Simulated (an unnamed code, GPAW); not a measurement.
# Optical response of a layer of ZnBr2 (model structure)

A sheet has no bulk dielectric constant, so the results for ZnBr2 (model structure) are given per area. The structure is a model built here, which may or may not match a known phase. The cell is first relaxed with the unnamed code.

Calculated with GPAW 26.7.0; DFT, PBE, plane-wave PAW (GPAW data sets), scalar-relativistic, RPA, optical limit.

Report form: the programs' logs are mostly left out.

## Step 1: Starting point

The cell holds 3 atoms: 2 Br and 1 Zn. Its edges and angles: a = 4.068 Å, b = 4.068 Å, c = 29.665 Å, α = 90.0°, β = 90.0°, γ = 90.0°. All Cl replaced by Br in a single layer of ZnCl2. Vacuum lies along c. The height across the vacuum is the one that the program set for its solve, not the one typed.

## Step 2: Relaxation

Spectra hang on bond lengths, so the cell is first brought to its minimum.

This step: DFT, PBE, plane-wave PAW, default files, scalar-relativistic, relaxation (unnamed code).

File input.yaml:

```yaml
crystal:
  lattice:
    - [4.06773006, 0.0, 0.0]
    - [0.0, 4.06773006, 0.0]
    - [0.0, 0.0, 18.6675]
  atoms:
    - { symbol: Br, position: [0.5, 0.0, 0.57854864] }
    - { symbol: Br, position: [0.0, 0.5, 0.42145136] }
    - { symbol: Zn, position: [0.0, 0.0, 0.5] }
  periodic: [true, true, false]
kpoints:
  mp_grid: { grid: [6, 6, 1] }
scf:
  occupations: { method: fermi_dirac, width: 0.05 }
hamiltonian:
  xc: pbe
output:
  forces: true
  stress: true
relax:
  f_tol: 0.02
  max_steps: 50
  cell: {}
```

On the command line:

```
dft run input.yaml --threads 1 --pin off --max-ram 4096MiB --backend cpu --events-out ev --progress --plain --runs-dir out
```

It took 42 s on 1 thread of Arm Neoverse V1, shared host; peak memory 0.5 GiB.

With the open boundary the program solves in a cell lengthened to 29.7 Å along the normal; volumes below are of that cell.

Step by step:

| step | energy less that of the first step (eV) | largest force component (eV/Å) | volume (Å³) |
| --- | --- | --- | --- |
| 1 | 0.0000 | 0.2797 | 490.85 |
| 2 | -0.0312 | 0.0126 | 480.83 |
| 3 | -0.0440 | 0.0810 | 468.06 |
| 4 | -0.0509 | 0.0274 | 453.66 |
| 5 | -0.0511 | 0.0003 | 454.00 |
| 6* | -0.0495 | 0.0003 | 454.00 |

Relaxation steps marked * repeat the geometry before them on a plane-wave basis chosen anew for their cell, so energy and pressure can jump there.

Forces are held to the 8 operations that the run works with; a distortion that breaks them can't arise in this run.

| cell as run | before | after | change |
| --- | --- | --- | --- |
| a (Å) | 4.068 | 3.912 | -3.8 % |
| b (Å) | 4.068 | 3.912 | -3.8 % |

The atoms that moved most (Å, along periodic axes as changes of fractional coordinates times the final cell, across vacuum about the mean position):

| atom | dx | dy | dz | length |
| --- | --- | --- | --- | --- |
| Br1 | 0.000 | 0.000 | 0.015 | 0.015 |
| Br2 | 0.000 | 0.000 | -0.015 | 0.015 |

Final coordinates:

```xyz
3
Lattice="3.9121 0.0000 0.0000 0.0000 3.9121 0.0000 0.0000 0.0000 29.6652" Properties=species:S:1:pos:R:3
Br    1.9560    0.0000   10.8152
Br    0.0000    1.9560    7.8523
Zn    0.0000    0.0000    9.3338
```

The relaxation ends with a largest force component of 2.9e-4 eV/Å.

## Step 3: Ground state

First the ground state: is it a metal or has it a gap?

This step: DFT, PBE, plane-wave PAW (GPAW data sets), scalar-relativistic, ground state (GPAW 26.7.0).

The cell differs from the one that the last finished run ended in (c 29.665 → 18.668 Å).

File gs.py:

```python
from ase import Atoms
from ase.dft.bandgap import bandgap
from gpaw import GPAW, PW, FermiDirac

atoms = Atoms(['Br', 'Br', 'Zn'],
              cell=[[3.912066330800, 0.000000000000, 0.000000000000],
                    [0.000000000000, 3.912066330800, 0.000000000000],
                    [0.000000000000, 0.000000000000, 18.667500000000]],
              scaled_positions=[[0.500000000000, 0.000000000000, 0.579358906300],
                                [1.000000000000, 0.500000000000, 0.420641093700],
                                [0.000000000000, 1.000000000000, 0.500000000000]],
              pbc=[True, True, False])
atoms.calc = GPAW(mode=PW(500), xc='PBE', kpts={'size': (6, 6, 1), 'gamma': True},
                  occupations=FermiDirac(0.05), maxiter=150, txt='gs.txt')
print('energy (eV)', atoms.get_potential_energy())
print('Fermi level (eV)', atoms.calc.get_fermi_level())
print('valence electrons', atoms.calc.get_number_of_electrons())
print('gap (eV)', bandgap(atoms.calc, output=None)[0])
print('direct gap (eV)', bandgap(atoms.calc, direct=True, output=None)[0])
atoms.calc.write('gs.gpw')
```

On the command line:

```
OMP_NUM_THREADS=1 python gs.py
```

Read-outs, printed or worked out from the files:

* energy: -7.122 eV
* Fermi energy: -2.763 eV
* gap on the k-mesh: 3.382 eV
* direct gap on the mesh: 3.434 eV
* electrons: 26

There is a gap, 3.38 eV on this mesh (points off the mesh can give less), so no carriers' term is needed.

## Step 4: Bands for the response

The response needs many more empty bands than the density does.

This step: DFT, PBE, plane-wave PAW (GPAW data sets), scalar-relativistic, bands at fixed density (GPAW 26.7.0).

File nscf.py:

```python
from ase.dft.bandgap import bandgap
from gpaw import GPAW, FermiDirac

calc = GPAW('gs.gpw').fixed_density(kpts={'size': (14, 14, 1), 'gamma': True}, nbands=62, convergence={'bands': 56},
                                    occupations=FermiDirac(0.001), txt='nscf.txt')
print('gap (eV)', bandgap(calc, output=None)[0])
print('direct gap (eV)', bandgap(calc, direct=True, output=None)[0])
print('top band over the Fermi level (eV)', min(calc.get_eigenvalues(kpt=k)[55] for k in range(len(calc.get_ibz_k_points()))) - calc.get_fermi_level())
calc.write('full.gpw', mode='all')
```

On the command line:

```
OMP_NUM_THREADS=1 python nscf.py
```

## Step 5: Dielectric function, RPA

Transitions between filled and empty bands, summed over the zone, give the optical response, so mesh, band count and broadening shape it.

The induced potential is part of this response.

This step: DFT, PBE, plane-wave PAW (GPAW data sets), scalar-relativistic, RPA, optical limit (GPAW 26.7.0).

File df.py:

```python
from gpaw.response.df import DielectricFunction

df = DielectricFunction('full.gpw', frequencies={'type': 'nonlinear', 'domega0': 0.03, 'omega2': 8},
                        ecut=60,
                        eta=0.15,
                        nbands=56,
                        truncation='2D',
                        txt='df.txt')
for direction in ['x', 'z']:
    df.get_polarizability(xc='RPA', direction=direction, filename=f'df_{direction}.csv')
```

On the command line:

```
OMP_NUM_THREADS=1 python df.py
```

Read-outs, printed or worked out from the files:

| Property | Result |
| --- | --- |
| static polarisability along x | 1.109 Å |
| strongest absorbance peak | 9.780 eV |
| peak absorbance | 9.490 % |

Some rows of df_x.csv (energy; Re and Im without local fields; Re and Im with them):

```text
0.000000, 1.374079, 0.000000, 1.109161, 0.000000
0.460735, 1.380611, 0.004299, 1.114378, 0.003434
0.943989, 1.402172, 0.009251, 1.131615, 0.007404
1.451455, 1.443619, 0.015638, 1.164842, 0.012562
1.984998, 1.514608, 0.025212, 1.222040, 0.020389
2.546682, 1.637740, 0.043597, 1.322190, 0.035710
3.138794, 1.892552, 0.112811, 1.533369, 0.094828
3.763875, 1.987356, 0.580412, 1.605533, 0.519196
4.424758, 2.146649, 0.620745, 1.624119, 0.540766
5.124608, 1.966120, 2.328561, 1.716098, 1.764591
5.866977, 1.364370, 1.218547, 0.968171, 0.996340
6.655862, 1.432789, 1.730096, 1.064346, 1.372027
7.495775, 0.821918, 2.380410, 0.586521, 1.723906
8.391833, 0.746808, 2.150132, 0.467397, 1.274852
9.349861, 0.429002, 2.363760, 0.345538, 1.223085
10.376517, -1.070639, 1.804437, -0.299430, 1.422054
11.479449, -0.650782, 0.968722, -0.380738, 0.784055
12.667487, -0.834770, 0.745554, -0.430537, 0.749953
13.950874, -0.656706, 0.456716, -0.476796, 0.494136
```

The absorbance of the free sheet, E ∥ x has structure finer than the step of the table below, so its rows give means over 0.5 eV, whole bins alone (the curve runs from 0 to 15.0 eV). Peaks (eV: height): 5.37: 6.49, 7.50: 7.59, 8.64: 7.45, 9.75: 9.46.

Values under the direct gap are tails of Lorentzian lines. The absorbance of the free sheet, E ∥ x by photon energy; means over each step:

photon energy (eV), absorbance of the free sheet, E ∥ x (%) and a bar:
```
      0.5       0.00 
      1.0       0.01 
      1.5       0.01 
      2.0       0.03 
      2.5       0.06 
      3.0       0.15 
      3.5       0.75 ##
      4.0       1.37 #####
      4.5       1.68 ######
      5.0       4.27 ##############
      5.5       5.08 #################
      6.0       3.98 #############
      6.5       4.83 ################
      7.0       6.11 ####################
      7.5       7.18 ########################
      8.0       6.30 #####################
      8.5       6.84 #######################
      9.0       6.45 #####################
      9.5       7.78 ##########################
     10.0       9.01 ##############################
     10.5       8.35 ############################
     11.0       6.55 ######################
     11.5       5.50 ##################
     12.0       5.77 ###################
     12.5       5.83 ###################
     13.0       5.20 #################
     13.5       5.12 #################
     14.0       4.14 ##############
     14.5       3.79 #############
```

The Im polarisability per area has structure finer than the step of the table below, so its rows give means over 0.5 eV, whole bins alone (the curve runs from 0 to 15.0 eV). Peaks (eV: height): E ∥ x 5.37: 2.04, 7.50: 1.72, 8.64: 1.47, 9.75: 1.69; E ∥ z 13.17: 0.437.

Values under the direct gap are tails of Lorentzian lines. The Im polarisability per area by photon energy; means over each step:

| photon energy (eV) | E ∥ x (Å) | E ∥ z (Å) |
| --- | --- | --- |
| 0.5 | 0.00375 | 2.6e-4 |
| 1.0 | 0.00795 | 5.3e-4 |
| 1.5 | 0.0132 | 8.2e-4 |
| 2.0 | 0.0209 | 0.00116 |
| 2.5 | 0.0346 | 0.00159 |
| 3.0 | 0.0756 | 0.00222 |
| 3.5 | 0.333 | 0.00352 |
| 4.0 | 0.546 | 0.00989 |
| 4.5 | 0.594 | 0.0231 |
| 5.0 | 1.40 | 0.0298 |
| 5.5 | 1.54 | 0.0437 |
| 6.0 | 1.08 | 0.0520 |
| 6.5 | 1.23 | 0.0535 |
| 7.0 | 1.46 | 0.0413 |
| 7.5 | 1.62 | 0.0612 |
| 8.0 | 1.32 | 0.102 |
| 8.5 | 1.36 | 0.117 |
| 9.0 | 1.20 | 0.119 |
| 9.5 | 1.40 | 0.130 |
| 10.0 | 1.56 | 0.143 |
| 10.5 | 1.37 | 0.159 |
| 11.0 | 1.01 | 0.175 |
| 11.5 | 0.795 | 0.185 |
| 12.0 | 0.803 | 0.205 |
| 12.5 | 0.780 | 0.315 |
| 13.0 | 0.664 | 0.393 |
| 13.5 | 0.629 | 0.405 |
| 14.0 | 0.486 | 0.403 |
| 14.5 | 0.427 | 0.380 |

The Re polarisability per area by photon energy:

| photon energy (eV) | E ∥ x (Å) | E ∥ z (Å) |
| --- | --- | --- |
| 0.0 | 1.11 | 0.320 |
| 0.5 | 1.12 | 0.320 |
| 1.0 | 1.13 | 0.321 |
| 1.5 | 1.17 | 0.324 |
| 2.0 | 1.22 | 0.327 |
| 2.5 | 1.31 | 0.331 |
| 3.0 | 1.47 | 0.338 |
| 3.5 | 1.70 | 0.347 |
| 4.0 | 1.59 | 0.361 |
| 4.5 | 1.70 | 0.367 |
| 5.0 | 2.06 | 0.371 |
| 5.5 | 0.467 | 0.380 |
| 6.0 | 1.04 | 0.371 |
| 6.5 | 1.10 | 0.372 |
| 7.0 | 0.892 | 0.393 |
| 7.5 | 0.578 | 0.419 |
| 8.0 | 0.197 | 0.444 |
| 8.5 | 0.421 | 0.391 |
| 9.0 | 0.180 | 0.425 |
| 9.5 | 0.406 | 0.418 |
| 10.0 | -0.166 | 0.435 |
| 10.5 | -0.389 | 0.435 |
| 11.0 | -0.613 | 0.450 |
| 11.5 | -0.377 | 0.449 |
| 12.0 | -0.357 | 0.521 |
| 12.5 | -0.421 | 0.553 |
| 13.0 | -0.432 | 0.505 |
| 13.5 | -0.454 | 0.392 |
| 14.0 | -0.469 | 0.381 |
| 14.5 | -0.393 | 0.359 |

## Step 6: Summary of results

```yaml
static_polarisability_along_x: 1.11 Å
strongest_absorbance_peak: 9.78 eV
peak_absorbance: 9.49 %
```

What this shows: At this level (PBE, RPA) the ZnBr2 sheet has a static in-plane polarisability of 1.11 Å and absorbs 0.0 % of green light at normal incidence. In the base run the highest peak of the absorbance is 9.5 % of normally incident light, at 9.78 eV (E ∥ x, up to 15 eV). On the mesh the gap is 3.38 eV and the least direct gap 3.43 eV, so on this mesh the band edges lie at different points. Excitons and phonon-assisted transitions are missing; PBE gaps are as a rule too small, which pulls the onset down and the polarisability up. The sum runs over mesh points, so small or evenly spaced maxima can still be ripples of the mesh. GPAW gives the polarisability directly, with the Coulomb interaction cut off across the sheet. In this version of GPAW the matrix elements of the optical limit are incomplete, which can lower ε − 1 by up to a tenth where first-row anions or d states rule, and shift it by more in d metals. Besides steps told in other documents, this task had 1 run with a known fault of program or setting; those not told in a step above aren't shown.

[Machine, clock and banner lines and Python warnings are left out of the logs.]

[Logs are printed without paths, hosts, clocks, repeated set-up lines and the standing remarks that a program may print on its own settings, such as how far it seeks lower states.]

[Hosts, paths, dates, database ids (printed as entryN), source tags and the programs' standing remarks are cut or masked in the printed files.]
